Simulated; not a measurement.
# MgF2 (P4_2/mnm): Sn_Mg, q = +1, part 2 of 2

One charge state (+1) of a substitutional impurity in MgF2 (P4_2/mnm), run in a cell of 72 host atoms with 1 Mg taken out and 1 Sn put in.

Plane-wave PAW DFT, PBEsol; relaxation and single points of a defect supercell at fixed charge in a uniform background.

So far: The starting structure; Relaxing the atoms, PBEsol.

### 3. Single point

Level of this step: plane-wave PAW DFT, PBEsol; single point of a charged defect supercell on the structure relaxed with PBEsol; PAW set soft_1.

Defect states can disperse in a cell of this size, so the energy is taken again at a 2×2×2 shifted mesh, on the relaxed structure. This run also reports how far each state near the gap is spread, and the spin density at the nuclei.

The sampling is now a 2×2×2 shifted mesh.

Contents of qp1_M1.point/input.yaml:

```yaml
crystal:
  checkpoint: "../qp1_M1.relax.run"
  host: checkpoint
total_charge: 1
basis:
  ecutwfc: 420
  xc_grid: 2
hamiltonian:
  xc: pbesol
  pseudopotentials: { kind: paw, paw: { folder: soft_1 }, xc_functional: pbe }
kpoints:
  mp_grid: { grid: [2, 2, 2], shift: [0.5, 0.5, 0.5] }
magnetization:
  spin_polarized: true
  initial_magnetization: 1
  spin_locking: { lock_magnetization: hard }
scf:
  occupations: { method: fermi_dirac, width: 0.01 }
  max_iter: 80
output:
  forces: true
  eigenvalues: true
  charged_corrections:
    epsilon: [2.03, 2.03, 2.06]
    static_epsilon: [5.73, 5.73, 4.84]
    defect_position: [0.5, 0.5, 0.666667]
  eigenstates: { localisation: true }
  populations: true
  efg: {}
  band_densities: [{ bands: [v1, v1] }, { bands: [c1, c1] }]
  write_density: true
  write_potential: true
  volumetric_format: npy
  elf: true
checkpoint:
  read: "../qp1_M1.relax.run"
  write: "../qp1_M1.point.run"
  compress: false
  write_wavefunctions: false
  write_every: 100000
```

On the command line:

```sh
$ dft run input.yaml --threads 8 --pin off --max-ram 15073MiB --backend cpu --events-out ev --progress --plain --runs-dir out
```

Numbers of over 12 decimals in the logs are rounded to 6 here.

The program printed:

```text
[...]
crystal.checkpoint: the structure is that of <dir>, a `relax` run, at its step 5: its result, under pbesol at a charge of 1 e; 72 atoms read, 0 with a starting moment; crystal.structure_sha256 for this input is
Sn: output.efg is read without spin–orbit coupling, which moves field gradients at and beside such atoms by some per cent and up to a factor of two; PAW files take it under magnetization.noncollinear and magnetization.spin_orbit
[...]
Crystal: 72 atoms, lattice volume = 791.292 Å³
Basis set: ecut = 420 eV, 15483 PW (Γ), exchange–correlation on 128×128×128 points (8 copies of the dense FFT grid, shifted against one another)
Bands: 362, of which v1, the nominal top of the filled ones, is band 290 counted from 1 (289 counted from 0)
Symmetry: 1 space group operations
[...]
k-points: 4 of 8 (time reversal used)
[...]
Starting moments: Σ|m| = 1 μB on 72 of 72 sites; this step starts from the density that it was given
[...]
iter 1 solved again at ethr=3.25e-8 eV; its pass at ethr=3.10e-3 eV (dr2=1.88e-4 eV) is discarded
[...]
SCF iter   4: F=-88468.946552 eV  HF=-88468.946552 eV  |F-HF|=2.76e-10  |Δ(HF+E_count)|=   6.16e-9  Δρ=4.60e-7 (↑4.60e-7 ↓4.38e-7)  dr2=2.45e-9  dr2_m=4.73e-10  M=1.000 μB ∫|m|=1.055 μB  ethr=5.22e-12  ⟨swp⟩=7.0  Hψ=15148  notcnv=0
SCF 1 converged in 4 iterations: F = -88468.946552 eV  dr2 = 2.45e-9
[...]
SCF converged after 4 iterations
Magnetization: 1.0000 μB (290.0000 up, 289.0000 down)
Absolute magnetization: 1.0386 μB (∫|ρ↑−ρ↓|, with the PAW one-centre terms)
[...]
Per-site moments (μB) at R_I (Å): [(3.439053547269456e-5, 0.819277), (5.952681498460521e-6, 0.813890), (0.000737264, 0.821928), [... 69 left out ...]
Free energy (F): -88468.946552 eV
[...]
Internal energy: -88468.946552 eV  (E = F + TS)
E sigma→0 (E₀):  -88468.946552 eV
Fermi energy:    5.911570 (↑ 7.805438, ↓ 4.286107) eV
[...]
--- Forces (eV/Å), atoms counted from 1 ---
  atom   1  Mg     0.00058458     0.00180538    -0.00019529
  atom   2  Mg     0.00048480     0.00049112    -0.00069866
  [... 12 atoms left out ...]
  atom  15  F      0.00137737     0.00153045    -0.00038789
  [... 12 atoms left out ...]
  atom  28  F      0.00108889    -0.00147300     0.00167357
  [... 5 atoms left out ...]
  atom  34  F      0.00123700    -0.00107635    -0.00144564
  atom  35  F      0.00019087    -0.00019839    -0.00010205
  [... 12 atoms left out ...]
  atom  48  F     -0.00096897     0.00082201     0.00024422
  [... 5 atoms left out ...]
  atom  54  F     -0.00063338     0.00115599    -0.00069756
  [... 1 atom left out ...]
  atom  56  Mg    -0.00054717    -0.00006866    -0.00186290
  [... 5 atoms left out ...]
  atom  62  Mg    -0.00084399    -0.00007560     0.00122037
  [... 5 atoms left out ...]
  atom  68  Sn    -0.00040752     0.00021144    -0.00001856
  [... 2 atoms left out ...]
  atom  71  F     -0.00134383    -0.00066072    -0.00035422
  [... 1 atom left out ...]
  max |Σ_I F_I| component: 1.57e-6 eV/Å
--- PAW observables at the nuclei: V_zz in 10²¹ V/m², potentials from the cell's mean, atoms counted from 1 ---
  [... 28 lines on atoms farther from the defect left out ...]
  atom  15  F  V_zz =    +7.405086   η = 0.8757   by run symmetry: allowed
            electrostatic potential = -734.881831 V   contact ρ = 3116.504631 e/Å³   contact ρ_s (e/Å³): all electrons +1.128889, valence +1.315736
  [... 24 lines on atoms farther from the defect left out ...]
  atom  28  F  V_zz =    -7.227987   η = 0.7944   by run symmetry: allowed
[...]
atom  34  F  V_zz =    -7.228149   η = 0.7945   by run symmetry: allowed
[...]
atom  35  F  V_zz =    -4.371175   η = 0.3152   by run symmetry: allowed
[...]
atom  48  F  V_zz =    -7.235548   η = 0.7989   by run symmetry: allowed
[...]
atom  54  F  V_zz =    -7.235903   η = 0.7987   by run symmetry: allowed
[...]
atom  56  Mg V_zz =    +0.303424   η = 0.2219   by run symmetry: allowed
[...]
atom  62  Mg V_zz =    +0.303424   η = 0.2224   by run symmetry: allowed
[...]
atom  68  Sn V_zz =    +6.129363   η = 0.3245   by run symmetry: allowed
[...]
atom  71  F  V_zz =    +7.405596   η = 0.8756   by run symmetry: allowed
[...]
F Makov-Payne    = n/a  (the rows are of the electrons' constant alone; dft place-levels tells what screens the charge)
[...]
--- Band table (eV; the first three rows and the last of 8) ---
[...]
[... further k-points left out ...]
--- Löwdin populations: 72 sites ---
  site symbol       q [e]    m [muB]
     0     Mg      8.3423     0.0000
     1     Mg      8.3412     0.0000
  [... 12 atoms left out ...]
    14      F      7.6186     0.0646
  [... 12 atoms left out ...]
    27      F      7.6211     0.0645
  [... 5 atoms left out ...]
    33      F      7.6211     0.0645
    34      F      7.7696     0.0011
  [... 12 atoms left out ...]
    47      F      7.6211     0.0640
  [... 5 atoms left out ...]
    53      F      7.6211     0.0640
  [... 1 atom left out ...]
    55     Mg      8.3418     0.0059
  [... 5 atoms left out ...]
    61     Mg      8.3418     0.0059
  [... 5 atoms left out ...]
    67     Sn     12.4824     0.5470
  [... 2 atoms left out ...]
    70      F      7.6186     0.0646
  [... 1 atom left out ...]
  spilling = 0.004191 (of n_electrons = 579.000000)
--- Band densities, each state counted as filled ---
  window                                       electrons  max residual (eV)  cut levels
  bands: [v1, v1]                    1.000000 + 1.000000             7.7e-5           0
  bands: [c1, c1]                    1.000000 + 1.000000             5.9e-5           0
```

It took 67 s on 8 threads of Intel Xeon at 2.60GHz (Ice Lake), shared host; peak memory 9.2 GiB.

The column dr2 measures how far the density is from self-consistency, as an energy; F and HF (Harris–Foulkes) agree once it is small.

Under PBEsol at a 2×2×2 shifted mesh the largest force component on this structure is 0.00 eV/Å.

From eigenstates.tsv, first k-point; energies on the run's zero. The participation number counts the atoms that a state is spread over, of 72; bands count from 0.

| spin | band | energy (eV) | occupation | participation | largest share on | share |
| --- | --- | --- | --- | --- | --- | --- |
| down | 283 | 2.141 | 1.00 | 25.3 | F66 | 0.05 |
| down | 284 | 2.150 | 1.00 | 31.4 | F40 | 0.05 |
| down | 285 | 2.205 | 1.00 | 34.0 | F17 | 0.05 |
| down | 286 | 2.222 | 1.00 | 22.3 | F6 | 0.08 |
| down | 287 | 2.266 | 1.00 | 19.4 | F4 | 0.07 |
| down | 288 | 2.430 | 1.00 | 34.6 | F58 | 0.05 |
| down | 289 | 6.142 | 0.00 | 5.3 | Sn68 | 0.37 |
| down | 290 | 10.144 | 0.00 | 68.6 | Sn68 | 0.03 |
| down | 291 | 10.447 | 0.00 | 9.9 | Sn68 | 0.26 |
| down | 292 | 10.924 | 0.00 | 29.4 | Sn68 | 0.11 |
| down | 293 | 11.456 | 0.00 | 12.4 | Sn68 | 0.21 |
| up | 284 | 2.147 | 1.00 | 31.7 | F40 | 0.05 |
| up | 285 | 2.202 | 1.00 | 33.7 | F17 | 0.05 |
| up | 286 | 2.221 | 1.00 | 22.2 | F6 | 0.08 |
| up | 287 | 2.263 | 1.00 | 19.4 | F4 | 0.07 |
| up | 288 | 2.427 | 1.00 | 34.4 | F58 | 0.05 |
| up | 289 | 5.683 | 1.00 | 5.3 | Sn68 | 0.37 |
| up | 290 | 10.085 | 0.00 | 7.2 | Sn68 | 0.32 |
| up | 291 | 10.104 | 0.00 | 64.7 | Sn68 | 0.04 |
| up | 292 | 10.768 | 0.00 | 18.9 | Sn68 | 0.16 |
| up | 293 | 11.204 | 0.00 | 11.9 | Sn68 | 0.23 |
| up | 294 | 11.550 | 0.00 | 52.2 | Sn68 | 0.06 |

Under PBEsol at the first k-point of a 2×2×2 shifted mesh, the highest filled state is spin up, spread over 5 of 72 atoms, and the lowest empty one, 0.46 eV above it, is spin down, spread over 5 of 72 atoms.

Valence electrons by atom (Löwdin), nearest atoms first, with the excess over far atoms of the same element, which can also hold differences between inequivalent host sites (the log counts sites from 0):

| atom | distance from the centre (Å) | electrons | excess |
| --- | --- | --- | --- |
| Sn68 | 0.01 | 12.482 | - |
| F15 | 2.10 | 7.619 | -0.156 |
| F71 | 2.11 | 7.619 | -0.156 |
| F54 | 2.13 | 7.621 | -0.153 |
| F34 | 2.14 | 7.621 | -0.153 |
| F48 | 2.14 | 7.621 | -0.153 |
| F28 | 2.14 | 7.621 | -0.153 |
| Mg56 | 3.15 | 8.342 | 0.000 |

The largest moments in the atoms' spheres: Sn68 0.19, F15 0.07, F71 0.07, F34 0.07, F28 0.07, F54 0.07 μB.

Contact couplings A = (2/3) μ0 ge μB gN μN ρs / (2S h), for each element's most abundant magnetic isotope:

| atom | isotope | distance from the centre (Å) | contact spin density (e/Å³) | A (MHz) |
| --- | --- | --- | --- | --- |
| Sn68 | 119Sn | 0.01 | 117 | -29095.9 |
| F15 | 19F | 2.10 | 1.13 | 703.8 |
| F71 | 19F | 2.11 | 1.13 | 703.6 |
| F34 | 19F | 2.14 | 0.979 | 610.7 |
| F28 | 19F | 2.14 | 0.979 | 610.6 |
| F48 | 19F | 2.14 | 0.974 | 607.0 |
| F54 | 19F | 2.13 | 0.974 | 607.0 |
| F17 | 19F | 4.59 | 0.0317 | 19.8 |
| F69 | 19F | 4.60 | 0.0317 | 19.8 |
| F33 | 19F | 3.47 | 0.0191 | 11.9 |

Spin density in the ab plane at fractional z = 0.667, through the centre, with atoms of Mg and F and Sn within 0.45 Å of it.

Values in e/Å³, 13 rows by 16 columns, each cell a mean:
```
 0.00  0.00  0.00  0.00  0.00  0.00  0.00  0.00  0.00  0.00  0.00  0.00  0.00  0.00  0.00  0.00
 0.00  0.00  0.00  0.00  0.00  0.00  0.00  0.00  0.00  0.00  0.00  0.00  0.00  0.00  0.00  0.00
 0.00  0.00  0.00  0.00  0.00  0.00  0.00  0.00  0.00  0.00  0.00  0.00  0.00  0.00  0.00  0.00
 0.00  0.00  0.00  0.00  0.00  0.00  0.00  0.00  0.00  0.00  0.02  0.04  0.00  0.00  0.00  0.00
 0.00  0.00  0.00  0.00  0.00  0.00  0.01  0.03  0.02  0.02  0.20  0.03  0.00  0.00  0.00  0.00
 0.00  0.00  0.00  0.00  0.00  0.01  0.05  0.05  0.04  0.03  0.01  0.00  0.00  0.00  0.00  0.00
 0.00  0.00  0.00  0.00  0.00  0.01  0.05  0.01 -0.03  0.06  0.03  0.00  0.00  0.00  0.00  0.00
 0.00  0.00  0.00  0.00  0.00  0.04  0.02  0.04  0.06  0.05  0.01  0.00  0.00  0.00  0.00  0.00
 0.00  0.00  0.00  0.00  0.02  0.15  0.08  0.01  0.02  0.01  0.00  0.00  0.00  0.00  0.00  0.00
 0.00  0.00  0.00  0.00  0.01  0.02  0.00  0.00  0.00  0.00  0.00  0.00  0.00  0.00  0.00  0.00
 0.00  0.00  0.01  0.00  0.00  0.00  0.00  0.00  0.00  0.00  0.00  0.00  0.00  0.00  0.00  0.00
 0.00  0.00  0.00  0.00  0.00  0.00  0.00  0.00  0.00  0.00  0.00  0.00  0.00  0.00  0.00  0.00
 0.00  0.00  0.00  0.00  0.00  0.00  0.00  0.00  0.00  0.00  0.00  0.00  0.00  0.00  0.00  0.00
```
Columns run along a (9.3 Å), rows up along b (9.3 Å). Atoms in or near the plane, at fractional coordinates: Mg at (0.00, 0.00), F at (0.34, 0.34), F at (0.15, 0.15), Mg at (0.00, 0.50), F at (0.35, 0.84), F at (0.16, 0.65), Mg at (0.50, 0.00), F at (0.84, 0.35), F at (0.65, 0.16), Sn at (0.50, 0.50), F at (0.85, 0.85), F at (0.66, 0.66).

Electrostatic potential energy in the ab plane at fractional z = 0.667, through the centre, with atoms of Mg and F and Sn within 0.45 Å of it. With pseudopotentials it is smooth inside the atoms' cores, unlike the true potential.

Ten even steps from '_' (-45 eV) to '@' (11 eV), each cell a mean:
```
__..**%%@@@@@@@@@@@@%%==____..**%%@@@@@@@@@@@@%%==__
==**%%@@@@@@@@@@@@%%%%##++==**%%@@@@@@@@@@%%##%%##++
%%%%@@@@@@@@@@%%==::==%%%%%%%%@@@@@@@@@@%%--..--%%%%
@@@@@@@@@@@@@@**..__::%%@@@@@@@@@@@@@@@@##..__::##@@
@@@@@@@@@@@@@@%%==::==@@@@@@@@@@@@@@@@@@%%==--++@@@@
@@@@@@@@@@@@@@@@%%%%@@@@@@@@@@@@@@@@@@@@@@@@%%@@@@@@
@@@@@@##**##@@@@@@@@@@@@@@@@@@@@**==**%%@@@@@@@@@@@@
@@@@##::..--%%@@@@@@@@@@@@@@@@##::__::##@@@@@@@@@@@@
@@@@**::__--%%@@@@@@@@%%%%%%%%##::..--%%@@@@@@@@@@@@
##%%%%++==**@@@@@@@@%%**====++##**++##@@@@@@@@@@%%##
..--##%%@@@@@@@@@@%%##==++**==++%%@@@@@@@@@@@@%%**..
____**%%@@@@@@@@@@%%**==@@@@##--##@@@@@@@@@@@@%%--__
__..**%%@@@@@@@@@@%%**==##%%++==##@@@@@@@@@@@@%%==__
==**%%@@@@@@@@@@%%%%##++======**%%@@@@@@@@####%%##++
%%%%@@@@@@@@@@##--::++%%##**##%%@@@@@@@@##::::==%%%%
@@@@@@@@@@@@@@++..__--%%@@%%@@@@@@@@@@@@**..__--%%@@
@@@@@@@@@@@@@@**::::++@@@@@@@@@@@@@@@@@@%%==--**@@@@
@@@@@@@@@@@@@@@@%%##@@@@@@@@@@@@@@@@@@@@@@@@@@@@@@@@
@@@@@@##**%%@@@@@@@@@@@@@@@@@@@@**++##@@@@@@@@@@@@@@
@@@@**::..==@@@@@@@@@@@@@@@@@@**....==%%@@@@@@@@@@@@
@@@@++..__--@@@@@@@@@@@@@@@@@@**....==@@@@@@@@@@@@@@
##%%##++==##@@@@@@@@@@%%####%%%%++++%%@@@@@@@@@@%%##
..--##@@@@@@@@@@@@@@%%**::..--##@@@@@@@@@@@@@@%%**::
____**%%@@@@@@@@@@@@%%--______**%%@@@@@@@@@@@@%%--__
```
Columns run along a (9.3 Å; values clipped at the 3rd and 97th percentile), rows up along b (9.3 Å). Atoms in or near the plane, at fractional coordinates: Mg at (0.00, 0.00), F at (0.34, 0.34), F at (0.15, 0.15), Mg at (0.00, 0.50), F at (0.35, 0.84), F at (0.16, 0.65), Mg at (0.50, 0.00), F at (0.84, 0.35), F at (0.65, 0.16), Sn at (0.50, 0.50), F at (0.85, 0.85), F at (0.66, 0.66).

ELF in the ab plane at fractional z = 0.667, through the centre, with atoms of Mg and F and Sn within 0.45 Å of it. It is the smooth field of the valence electrons, not physical close to the nuclei.

Ten even steps from '0' (0.00) to '9' (0.80), each cell a mean:
```
33000001231133300000144113
21000015897212100001699821
00000048999720000004998982
00000059869940000004987994
00000028999830000002799983
00245313788410035641267740
03799841122000279995111100
05998982000000399798300000
05997983000122279898300000
01799972002332237996100000
32257630013210123442000013
23101100013100022100000023
33000001222200132100244113
21000026764222231002799721
00000059998422210005999971
00000069879621100015987983
00000048999610000003899972
00244214887300136531378630
04899731221000489984012100
16998971000001698897200000
06987982000001698898200000
02799961000000179996100000
32267620000133215652000013
13101000000231310000000023
```
Columns run along a (9.3 Å), rows up along b (9.3 Å). Atoms in or near the plane, at fractional coordinates: Mg at (0.00, 0.00), F at (0.34, 0.34), F at (0.15, 0.15), Mg at (0.00, 0.50), F at (0.35, 0.84), F at (0.16, 0.65), Mg at (0.50, 0.00), F at (0.84, 0.35), F at (0.65, 0.16), Sn at (0.50, 0.50), F at (0.85, 0.85), F at (0.66, 0.66).

From the caveats of place-levels on the PBEsol run of this state at a 2×2×2 shifted mesh, each cut to its opening words:

- charge +1 (1 μB): its alignment with the host at atomic sites is doubtful: the mean over the far sites moves by +0.0774 eV from their farther parts to their nearer, more than [...]
- charge +1 (1 μB): its displacements don't fall off away from the defect: farther atoms stand 0.026 Å off the host's places
- charge +1 (1 μB): flagged: stability check not made

### 4. What came out

```json
{"charge": "+1", "total moment": "1.00 μB, locked in the input", "energy gained in the first finished relaxation of this state as set up": "1.78 eV, from the randomly displaced start", "largest displacement from the ideal sites": "0.14 Å", "neighbours of Sn68": "F 2.11, F 2.11, F 2.14, F 2.14, F 2.14, F 2.14 Å", "correction by place-levels, image charge and alignment (PBEsol)": "0.65 eV", "move of Sn68 off its site": "0.00 Å", "highest filled state at the first k-point": "spin up, spread over 5 of 72 atoms", "lowest empty state at the first k-point": "0.46 eV above it, spin down, spread over 5 of 72 atoms", "largest moment in an atom's sphere": "0.19 μB on Sn68", "largest contact hyperfine coupling": "-29096 MHz (119Sn, Sn68)"}
```

**Reading.** At charge +1 the cell relaxes by 1.78 eV from its start (a figure that depends in part on that start) in its first finished relaxation; after the last one (PBEsol) atoms stand up to 0.14 Å from the ideal sites; at the first k-point the highest filled state is spread over 5 of 72 atoms and the lowest empty one lies 0.46 eV above it. place-levels (PBEsol) holds charge +1 at 1 μB, and puts (+2/+1) at 2.64 eV and (+1/0) at 2.86 eV above the valence top, with a gap of 6.89 eV. The energy fell by 1.785 eV from the randomly displaced start; against the sites as typed, F34 ends farthest off, by 0.14 Å, once the mean shift is taken out. Against a neutral run at the same places, place-levels reads the difference in charge as narrow (1.26 Å where it is widest against the cell, wide from 1.59 Å); the carrier so read can be that of either run. What this leaves open: PBEsol makes the gap too small and tends to spread out bound carriers; spin–orbit coupling, which can matter with heavy atoms, is left out.

[Logs are printed without paths, hosts, clocks, repeated set-up lines and the standing remarks that a program may print on its own settings, such as how far it seeks lower states.]

[Hosts, paths, dates, database ids (printed as entryN), source tags and the programs' standing remarks are cut or masked in the printed files.]

[A defect's name tells the site on which it was built; relaxed atoms can leave that site.]

[For some hosts the program warned that the k-mesh of the response run may be too coarse for force constants and the static dielectric constant; such warnings are not shown here.]
